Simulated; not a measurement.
**V_Ga (0) in a 54-atom cell of GaN (F-43m)**

One charge state (0) of a vacancy in GaN (F-43m), run in a cell of 54 host atoms with 1 Ga taken out.

Main program and level: unnamed code; plane-wave PAW DFT, r2SCAN and HSE06; relaxation and single points of a defect supercell.

**1. The starting structure**

The cell holds 53 atoms: 26 Ga and 27 N. Cell: a = 9.542 Å, b = 9.542 Å, c = 9.542 Å, α = 60.0°, β = 60.0°, γ = 60.0°. It derives from GaN (space group F-43m). Nearest the centre at fractional (0.333, 0.667, 0.667): N34 at 1.95 Å, N30 at 1.95 Å, N18 at 1.95 Å, N35 at 1.95 Å, Ga17 at 3.18 Å, Ga5 at 3.18 Å, Ga13 at 3.18 Å, Ga23 at 3.18 Å.

Structure file:

```xyz
53
Lattice="0.0000 6.7473 6.7473 6.7473 0.0000 6.7473 6.7473 6.7473 0.0000" Properties=species:S:1:pos:R:3 pbc="T T T"
Ga    0.0000    0.0000    0.0000
N     1.1245    1.1245    1.1245
Ga    2.2491    2.2491    0.0000
N     3.3736    3.3736    1.1245
Ga    4.4982    4.4982    0.0000
N     5.6227    5.6227    1.1245
Ga    2.2491    0.0000    2.2491
N     3.3736    1.1245    3.3736
Ga    4.4981    2.2491    2.2491
N     5.6228    3.3736    3.3736
Ga    6.7473    4.4982    2.2491
N     7.8719    5.6227    3.3736
Ga    4.4982    0.0000    4.4982
N     5.6227    1.1245    5.6227
Ga    6.7473    2.2491    4.4982
N     7.8719    3.3736    5.6227
Ga    8.9964    4.4982    4.4982
N    10.1209    5.6227    5.6227
Ga    0.0000    2.2491    2.2491
N     1.1245    3.3736    3.3736
Ga    2.2491    4.4981    2.2491
N     3.3736    5.6228    3.3736
Ga    4.4982    6.7473    2.2491
N     5.6227    7.8719    3.3736
Ga    2.2491    2.2491    4.4981
N     3.3736    3.3736    5.6228
Ga    4.4981    4.4981    4.4981
N     5.6228    5.6228    5.6228
Ga    6.7473    6.7473    4.4981
N     7.8719    7.8719    5.6228
Ga    4.4982    2.2491    6.7473
N     5.6227    3.3736    7.8719
Ga    6.7473    4.4981    6.7473
N     7.8719    5.6228    7.8719
N    10.1209    7.8719    7.8719
Ga    0.0000    4.4982    4.4982
N     1.1245    5.6227    5.6227
Ga    2.2491    6.7473    4.4982
N     3.3736    7.8719    5.6227
Ga    4.4982    8.9964    4.4982
N     5.6227   10.1209    5.6227
Ga    2.2491    4.4982    6.7473
N     3.3736    5.6227    7.8719
Ga    4.4981    6.7473    6.7473
N     5.6228    7.8719    7.8719
Ga    6.7473    8.9964    6.7473
N     7.8719   10.1209    7.8719
Ga    4.4982    4.4982    8.9964
N     5.6227    5.6227   10.1209
Ga    6.7473    6.7473    8.9964
N     7.8719    7.8719   10.1209
Ga    8.9964    8.9964    8.9964
N    10.1209   10.1209   10.1209
```

Known beforehand: the electronic dielectric constant, 6.00, and the static one, 10.56, computed on the host (DFPT, PBEsol).

The cell's shortest repeat is 9.5 Å.

The total moment is held at 1 μB.

**2. Relaxation, r2SCAN**

Random displacements of about 0.05 Å break the site symmetry at the start, so that the relaxation can reach a distorted minimum if there is one. Forces are taken on a 2×2×2 shifted mesh. The electron count is odd, so at least one spin is unpaired; this run locks the moment at 1 μB.

Input file q0_M1.relax/input.yaml:

```yaml
crystal:
  lattice:
    - [0.0, 2.24909695, 2.24909695]
    - [2.24909695, 0.0, 2.24909695]
    - [2.24909695, 2.24909695, 0.0]
  atoms:
    - { symbol: Ga, position: [0.0, 0.0, 0.0] }
    - { symbol: "N", position: [0.25, 0.25, 0.25] }
  supercell: [3, 3, 3]
  defects: [{ vacancy: 34 }]
basis:
  ecutwfc: 500
  xc_grid: 2
hamiltonian:
  xc: r2scan
  pseudopotentials: { kind: paw, paw: { folder: soft_1 } }
kpoints:
  mp_grid: { grid: [2, 2, 2], shift: [0.5, 0.5, 0.5] }
magnetization:
  spin_polarized: true
  initial_magnetization: 1
  spin_locking: { lock_magnetization: hard }
scf:
  occupations: { method: fixed }
  max_iter: 60
output:
  forces: true
  charged_corrections:
    epsilon: 6.0
    static_epsilon: 10.56
    defect_position: [0.333333, 0.666667, 0.666667]
relax:
  f_tol: 0.02
  max_steps: 60
  random_displacement: { amplitude: 0.05, seed: 1287 }
checkpoint:
  write: "../q0_M1.relax.run"
  compress: false
  write_wavefunctions: true
  write_every: 100000
```

Started as:

```bash
$ dft run input.yaml --threads 32 --pin off --max-ram 84787MiB --backend cuda --events-out ev --progress --plain --runs-dir out --max-vram 78GiB
```

Numbers of over 12 decimals in the logs are rounded to 6 here.

The program printed:

```text
[... repeated set-up lines and file paths are left out, and long positions are rounded to six places ...]
Warning: This run holds its total moment fixed (magnetization.spin_locking.lock_magnetization: hard) and mixes its density by anderson or broyden (scf.mixing.algorithm, typed or taken by auto). [...]
Engine: dft, aarch64-unknown-linux-gnu
Pseudopotentials: kind: paw
Pseudopotential: Ga, paw, valence charge 13, recommended cutoff 500 eV (meta_gga), soft_1/Ga.paw
Pseudopotential: N, paw, valence charge 5, recommended cutoff 500 eV (meta_gga), soft_1/N.paw
Functional definition: r2SCAN
  parameter k0 = 0.174
  parameter k1 = 0.065
  parameter a1 = 4.9479
  exchange = r2scan_x(k0 = k0, k1 = k1, a1 = a1)
  correlation = r2scan_c
[...]
Crystal: 53 atoms, lattice volume = 614.353 Å³
Basis set: ecut = 500 eV, 15593 PW (Γ), exchange–correlation on 144×144×144 points (8 copies of the dense FFT grid, shifted against one another)
Bands: 290, of which v1, the nominal top of the filled ones, is band 237 counted from 1 (236 counted from 0)
Symmetry: 1 space group operations
k-points: 4 of 8 (time reversal used)
Non-local potential: Ga, projectors of the file, l = 0: 2, l = 1: 2, l = 2: 3, l = 3: 1
Non-local potential: N, projectors of the file, l = 0: 2, l = 1: 2, l = 2: 1
PAW form: soft (Blöchl's): semilocal exchange-correlation on the pseudo side does not see the compensation charge
PAW frozen core: Ga, regenerated for the run's functional (the file was generated under x = pbe(κ = 0.804, μ = 0.219515), c = pbe(β = 0.066725))
PAW frozen core: N, regenerated for the run's functional (the file was generated under x = pbe(κ = 0.804, μ = 0.219515), c = pbe(β = 0.066725))
PAW one-centre angular grid: Ga, 590 points (default); XC on 160 Gauss nodes
PAW one-centre angular grid: N, 302 points (default); XC on 160 Gauss nodes
Initial density: superposition of atomic densities (chi_scale 0.1, normalization cell, long waves kept (reshape's long-wave potential 0.21 eV rms))
Starting moments: Σ|m| = 1 μB on 53 of 53 sites
Initial wavefunctions: pseudopotential atomic-orbital guess
[...]
Functional: x = r2scan, c = r2scan; τ floored in thin density (d = 2e-4 eV/Å³)
SCF iter   1: F=—  HF=-108974.215208 eV  |Δ(HF+E_count)|=         —  Δρ=5.85e-2 (↑5.60e-2 ↓5.85e-2)  dr2=6.45e1  dr2_τ=1.79e0  dr2_m=1.85e-1  M=1.000 μB ∫|m|=1.071 μB  Hψ=6108
preconditioner: auto → Resta (q_TF=auto, 2.612 Å⁻¹)  ε∞=4.4  [insulator: Δε(μ)=0.020 eV  Ē_g=17.744 eV  n_scr=168 (ndim 8)  ℏωp=32.6 eV  f_vac=0.001  ε∞_Penn≈4.4]
spin=Collinear: Resta preconditioning applied to the charge; magnetization (m = ρ↑ − ρ↓) channel mixes plain (no charge-response kernel on spin).
SCF iter   2: F=—  HF=-108964.111571 eV  |Δ(HF+E_count)|=    1.01e1  Δρ=3.73e-2 (↑3.73e-2 ↓3.71e-2)  dr2=2.55e1  dr2_τ=1.52e-1  dr2_m=1.02e-2  M=1.000 μB ∫|m|=1.241 μB  Hψ=4403  κ⁻¹=1.0e0(r=1)
[...]
SCF iter  17: F=-108962.739522 eV  HF=-108962.739521 eV  |Δ(HF+E_count)|=   1.04e-5  Δρ=1.74e-5 (↑1.68e-5 ↓1.74e-5)  dr2=4.27e-6  dr2_τ=3.37e-8  dr2_m=1.21e-7  M=1.000 μB ∫|m|=3.174 μB  Hψ=6137
SCF 1 converged in 17 iterations: F = -108962.739522 eV  dr2 = 4.27e-6
  greatest PAW one-centre occupation: 0.994 electrons in one spin orbital (limit 2), on the Ga atom at site 30 (counted from 0), in its partial waves of l = 2
relax step   1: F+E_penalty+E_count = -108962.73952181 eV  Δ(F+E_penalty+E_count) = +0.000e0 eV  max|allowed force component| = 1.913e0 eV/Å  Δτ_max = 0.0000 Å  (17 SCF iters, dr2 threshold 1.00e-5 eV, accepted)
[... the SCF cycles and remarks between the steps are left out from here to the last step ...]
relax step   2: F+E_penalty+E_count = -108964.10019807 eV  Δ(F+E_penalty+E_count) = -1.361e0 eV  max|allowed force component| = 9.753e-1 eV/Å  Δτ_max = 0.1994 Å  (10 SCF iters, dr2 threshold 1.00e-4 eV, accepted)
relax step   3: F+E_penalty+E_count = -108964.43682677 eV  Δ(F+E_penalty+E_count) = -3.366e-1 eV  max|allowed force component| = 1.870e-1 eV/Å  Δτ_max = 0.0507 Å  (9 SCF iters, dr2 threshold 5.95e-5 eV, accepted)
relax step   4: F+E_penalty+E_count = -108964.43212107 eV  Δ(F+E_penalty+E_count) = +4.706e-3 eV  max|allowed force component| = 2.083e-1 eV/Å  Δτ_max = 0.0595 Å  (10 SCF iters, dr2 threshold 2.18e-6 eV, rejected (line search))
relax step   5: F+E_penalty+E_count = -108964.44780957 eV  Δ(F+E_penalty+E_count) = -1.098e-2 eV  max|allowed force component| = 2.570e-2 eV/Å  Δτ_max = 0.0292 Å  (11 SCF iters, accepted)
[...]
SCF 6 converged in 9 iterations: F = -108964.448040 eV  dr2 = 3.74e-8
relax step   6: F+E_penalty+E_count = -108964.44804012 eV  Δ(F+E_penalty+E_count) = -2.306e-4 eV  max|allowed force component| = 1.641e-2 eV/Å  Δτ_max = 0.0038 Å  (9 SCF iters, accepted)
[...]
NSCF: frozen V_eff on 4 k-points
the band table was solved once a step of the walk had ended and its energy, with any forces and stress, was formed, with the checks that follow a solve (10355 applications of the Hamiltonian). They found nothing against the state; [...]
[...]
iter 1 solved again at ethr=7.98e-12 eV; its pass at ethr=3.10e-3 eV (dr2=3.78e-8 eV) is discarded
SCF iter   1: F=—  HF=-108964.448040 eV  |Δ(HF+E_count)|=         —  Δρ=1.49e-6 (↑1.03e-6 ↓1.49e-6)  dr2=3.74e-8  dr2_τ=3.18e-10  dr2_m=1.62e-9  M=1.000 μB ∫|m|=3.203 μB  Hψ=8343
[...]
SCF iter   2: F=-108964.448040 eV  HF=-108964.448040 eV  |Δ(HF+E_count)|=   7.73e-9  Δρ=9.91e-7 (↑7.16e-7 ↓9.91e-7)  dr2=2.25e-8  dr2_τ=1.06e-10  dr2_m=3.59e-10  M=1.000 μB ∫|m|=3.203 μB  Hψ=4767
SCF 7 converged in 2 iterations: F = -108964.448040 eV  dr2 = 2.25e-8
[...]
NSCF: frozen V_eff on 4 k-points
the band table was solved once a step of the walk had ended and its energy, with any forces and stress, was formed, with the checks that follow a solve (7755 applications of the Hamiltonian). They found nothing against the state; [...]
SCF converged after 2 iterations
Stability not checked: this state was not tested for a lower state beside it, because the mixer in use, unlike msr1, does not test its closes by its own steps (another_mixer; see scf.mixing.algorithm and scf.lower_state_search)
Magnetization: 1.0000 μB (237.0000 up, 236.0000 down)
Absolute magnetization: 3.2100 μB (∫|ρ↑−ρ↓|, with the PAW one-centre terms)
Spin contamination: 0.9788 ħ² per cell (⟨S²⟩ above its minimum at these occupations)
Per-site moments (μB) at R_I (Å): [(-3.4013906473499305e-5, 0.803470), (-0.00257112, 0.803304), (-2.1609101518585326e-5, 0.803122), [... 6 left out ...]
Free energy (F): -108964.448040 eV
Harris-Foulkes:  -108964.448040 eV  (|F-HF|=2.14e-9)
Internal energy: -108964.448040 eV  (E = F + TS)
E sigma→0 (E₀):  -108964.448040 eV
Fermi energy:    9.219283 (↑ 8.893622, ↓ 9.219283) eV
--- Per-component energies (eV) ---
  E_band       = -589.423398
  E_kinetic    = 6373.962455
  E_local      = -38824.735409  (includes V_loc(G=0)·N_el)
  E_nonlocal   = -1340.994892
  E_hartree    = 24245.722706
  E_xc         = -3067.403469
  E_vxc        = -3718.767846  (∫ρ·V_xc dr)
  E_paw        = -55805.168905  (= ΣΔE_a)
  E_vpaw       = -11773.921174  (= ΣTr[D̂ρ^β])
  E_aug_tail   = 0.000469  (compensation charges beyond the density's cutoff)
  E_vtau       = 203.587673  (kinetic-family band-sum trace: ∫τ·v_τ [+ j·A + Jᵃ·Aᵃ] dr)
  E_ewald      = -40528.053047
  E_core_change = -17.777948  (= ΣΔE_core)
  E_smearing   = -0.000000  (= −TS)
  E_closure    = 0.000000  (closes the sum)
  Σ components = -108964.448040   (vs F -108964.448040, Δ=0.00e0)
--- Forces (eV/Å), atoms counted from 1 ---
  atom   1  Ga    -0.00232412     0.00159364     0.00176862
  atom   2  N      0.00052719     0.00014652     0.00145433
  [... 2 atoms left out ...]
  atom   5  Ga    -0.00306829     0.00647100     0.00325390
  [... 1 atom left out ...]
  [... 47 more lines of this table ...]
  max |Σ_I F_I| component: 4.40e-3 eV/Å
--- Band table (eV; the first three rows and the last of 8) ---
  k-point 0 ↑: bands = ["-7.7137", "-7.2501", "-7.0909", "-7.0514", "-7.0231", "-6.9711", "-6.9447", "-6.9305", "-6.9260", "-6.9041", [... rest cut ...]
  k-point 1 ↑: bands = ["-7.5377", "-7.3697", "-7.2286", "-7.1268", "-7.1044", "-6.9593", "-6.8927", "-6.8863", "-6.8553", "-6.8328", [... rest cut ...]
--- Relaxed structure (6 steps of the walk, 5 accepted, 0 SCFs on fresh bases) ---
  F+E_penalty+E_count = -108964.44804012 eV   max|allowed force component| = 1.641e-2 eV/Å
  atoms:
    - { symbol: Ga, position: [0.000278, -0.000771, 0.000210] }
    - { symbol: N, position: [0.083629, 0.082640, 0.083619] }
    [... 2 atoms left out ...]
    - { symbol: Ga, position: [0.000430, 0.004072, 0.664776] }
    [... 1 atom left out ...]
  [... 47 more lines of this table ...]
```

The job ended after 11 s (1 × NVIDIA GB200 with 32 threads of Arm Neoverse V2, shared host; peak memory 3.4 GiB; 59 s of CPU time).

Relaxation path:

```tsv
step	energy less that of the first step (eV)	largest force component (eV/Å)
1	0.0000	1.9133
2	-1.3607	0.9753
3	-1.6973	0.1870
4	-1.6926	0.2083
5	-1.7083	0.0257
6	-1.7085	0.0164
```

Relaxation step 4 was tried and not accepted.

The atoms that moved most (Å, from the sites as typed, ahead of the random displacement, the mean shift of all atoms taken out):

```tsv
atom	dx	dy	dz	length
N18	0.142	-0.143	-0.143	0.247
N34	-0.116	-0.116	0.115	0.201
N30	-0.116	0.115	-0.116	0.200
N35	0.075	0.075	0.075	0.130
Ga13	0.018	0.036	-0.011	0.042
Ga5	0.018	-0.011	0.036	0.042
Ga17	-0.033	-0.018	-0.018	0.041
Ga23	-0.020	-0.001	-0.015	0.026
```

The largest force component ends at 0.0164 eV/Å, within the tolerance of 0.02 eV/Å. The energy fell by 1.71 eV, counted from the randomly displaced start.

The atoms nearest to the centre after the run:

```tsv
atom	distance (Å)
N35	2.073
N34	2.147
N30	2.154
N18	2.196
Ga23	3.149
Ga52	3.153
Ga31	3.154
Ga21	3.179
Ga50	3.179
Ga46	3.184
Ga33	3.187
Ga25	3.188
Ga29	3.192
Ga5	3.198
Ga13	3.203
Ga17	3.209
```

**3. Single point on the relaxed structure**

This run also reports how far each state near the gap is spread, and the spin density at the nuclei.

Input file q0_M1.semi/input.yaml:

```yaml
crystal:
  checkpoint: "../q0_M1.relax.run"
  host: checkpoint
basis:
  ecutwfc: 500
  xc_grid: 2
hamiltonian:
  xc: r2scan
  pseudopotentials: { kind: paw, paw: { folder: soft_1 } }
kpoints:
  mp_grid: { grid: [2, 2, 2], shift: [0.5, 0.5, 0.5] }
magnetization:
  spin_polarized: true
  initial_magnetization: 1
  spin_locking: { lock_magnetization: hard }
scf:
  occupations: { method: fermi_dirac, width: 0.01 }
  max_iter: 60
output:
  forces: true
  charged_corrections:
    epsilon: 6.0
    static_epsilon: 10.56
    defect_position: [0.333333, 0.666667, 0.666667]
  eigenvalues: true
  eigenstates: { localisation: true }
  efg: {}
checkpoint:
  read: "../q0_M1.relax.run"
  write: "../q0_M1.semi.run"
  compress: false
  write_wavefunctions: false
  write_every: 100000
```

The program printed:

```text
[...]
crystal.checkpoint: the structure is that of <dir>, a `relax` run, at its step 6: its result, under r2scan at a charge of 0 e; 53 atoms read, 0 with a starting moment; crystal.structure_sha256 for this input is
[...]
device memory: the entry about to start is reckoned to put 18.3 GiB on a device that reports 160.7 GiB free (of which the cap on the GPU budget leaves the run 78.0 GiB)
GPU FFT provider: cuFFT
GPU libraries: cuBLAS 13.8.1, cuFFT 12.4.0, cuSOLVER 12.3.2
GPU matrix products: emulated (plane waves: as basis.precision tells), large ones in fixed point in workspaces of 1.00 GiB
Crystal: 53 atoms, lattice volume = 614.353 Å³
Basis set: ecut = 500 eV, 15593 PW (Γ), exchange–correlation on 144×144×144 points (8 copies of the dense FFT grid, shifted against one another)
Bands: 290, of which v1, the nominal top of the filled ones, is band 237 counted from 1 (236 counted from 0)
Symmetry: 1 space group operations
[...]
k-points: 4 of 8 (time reversal used)
[...]
Stability of the state it starts from, as read at its close in the collinear treatment: not read, because the mixer in use, unlike msr1, does not test its closes by its own steps (another_mixer); its run was given moments
Starting moments: Σ|m| = 1 μB on 53 of 53 sites; this step starts from the density that it was given
[...]
GPU buffer pool allocated for 373248 grid points (all kernels)
GPU transforms: local potential and band sums: pruned to the plane-wave sphere, on 72×72×72
[...]
SCF iter   2: F=-108964.448040 eV  HF=-108964.448040 eV  |Δ(HF+E_count)|=   3.84e-9  Δρ=6.10e-7 (↑5.67e-7 ↓6.10e-7)  dr2=1.16e-8  dr2_τ=5.64e-11  dr2_m=3.07e-11  M=1.000 μB ∫|m|=3.203 μB  Hψ=4289
SCF 1 converged in 2 iterations: F = -108964.448040 eV  dr2 = 1.16e-8
[...]
this state was not tested for a lower state beside it, because the mixer in use, unlike msr1, does not test its closes by its own steps (another_mixer; see scf.mixing.algorithm and scf.lower_state_search)
SCF converged after 2 iterations
Magnetization: 1.0000 μB (237.0000 up, 236.0000 down)
Absolute magnetization: 3.2100 μB (∫|ρ↑−ρ↓|, with the PAW one-centre terms)
[...]
Per-site moments (μB) at R_I (Å): [(-3.401446322907354e-5, 0.803470), (-0.00257112, 0.803304), (-2.1608076552216603e-5, 0.803122), [... 6 left out ...]
Free energy (F): -108964.448040 eV
[...]
Internal energy: -108964.448040 eV  (E = F + TS)
E sigma→0 (E₀):  -108964.448040 eV
Fermi energy:    9.514717 (↑ 9.452046, ↓ 9.514717) eV
[...]
--- Forces (eV/Å), atoms counted from 1 ---
  atom   1  Ga    -0.00232552     0.00159342     0.00176891
  atom   2  N      0.00052745     0.00014665     0.00145435
  [... 4 atoms left out ...]
  [... 47 more lines of this table ...]
  max |Σ_I F_I| component: 4.41e-3 eV/Å
--- PAW observables at the nuclei: V_zz in 10²¹ V/m², potentials from the cell's mean, atoms counted from 1 ---
  [...]
--- Band table (eV; the first three rows and the last of 8) ---
[...]
```

Run time: 5.1 s. Hardware: 1 × NVIDIA GB200 with 32 threads; peak memory 2.8 GiB; 74 s of CPU time.

[end of part 1 of 2]

[Logs are printed without paths, hosts, clocks, repeated set-up lines and the standing remarks that a program may print on its own settings, such as how far it seeks lower states.]

[Hosts, paths, dates, database ids (printed as entryN), source tags and the programs' standing remarks are cut or masked in the printed files.]

[A defect's name tells the site on which it was built; relaxed atoms can leave that site.]

[For some hosts the program warned that the k-mesh of the response run may be too coarse for force constants and the static dielectric constant; such warnings are not shown here.]
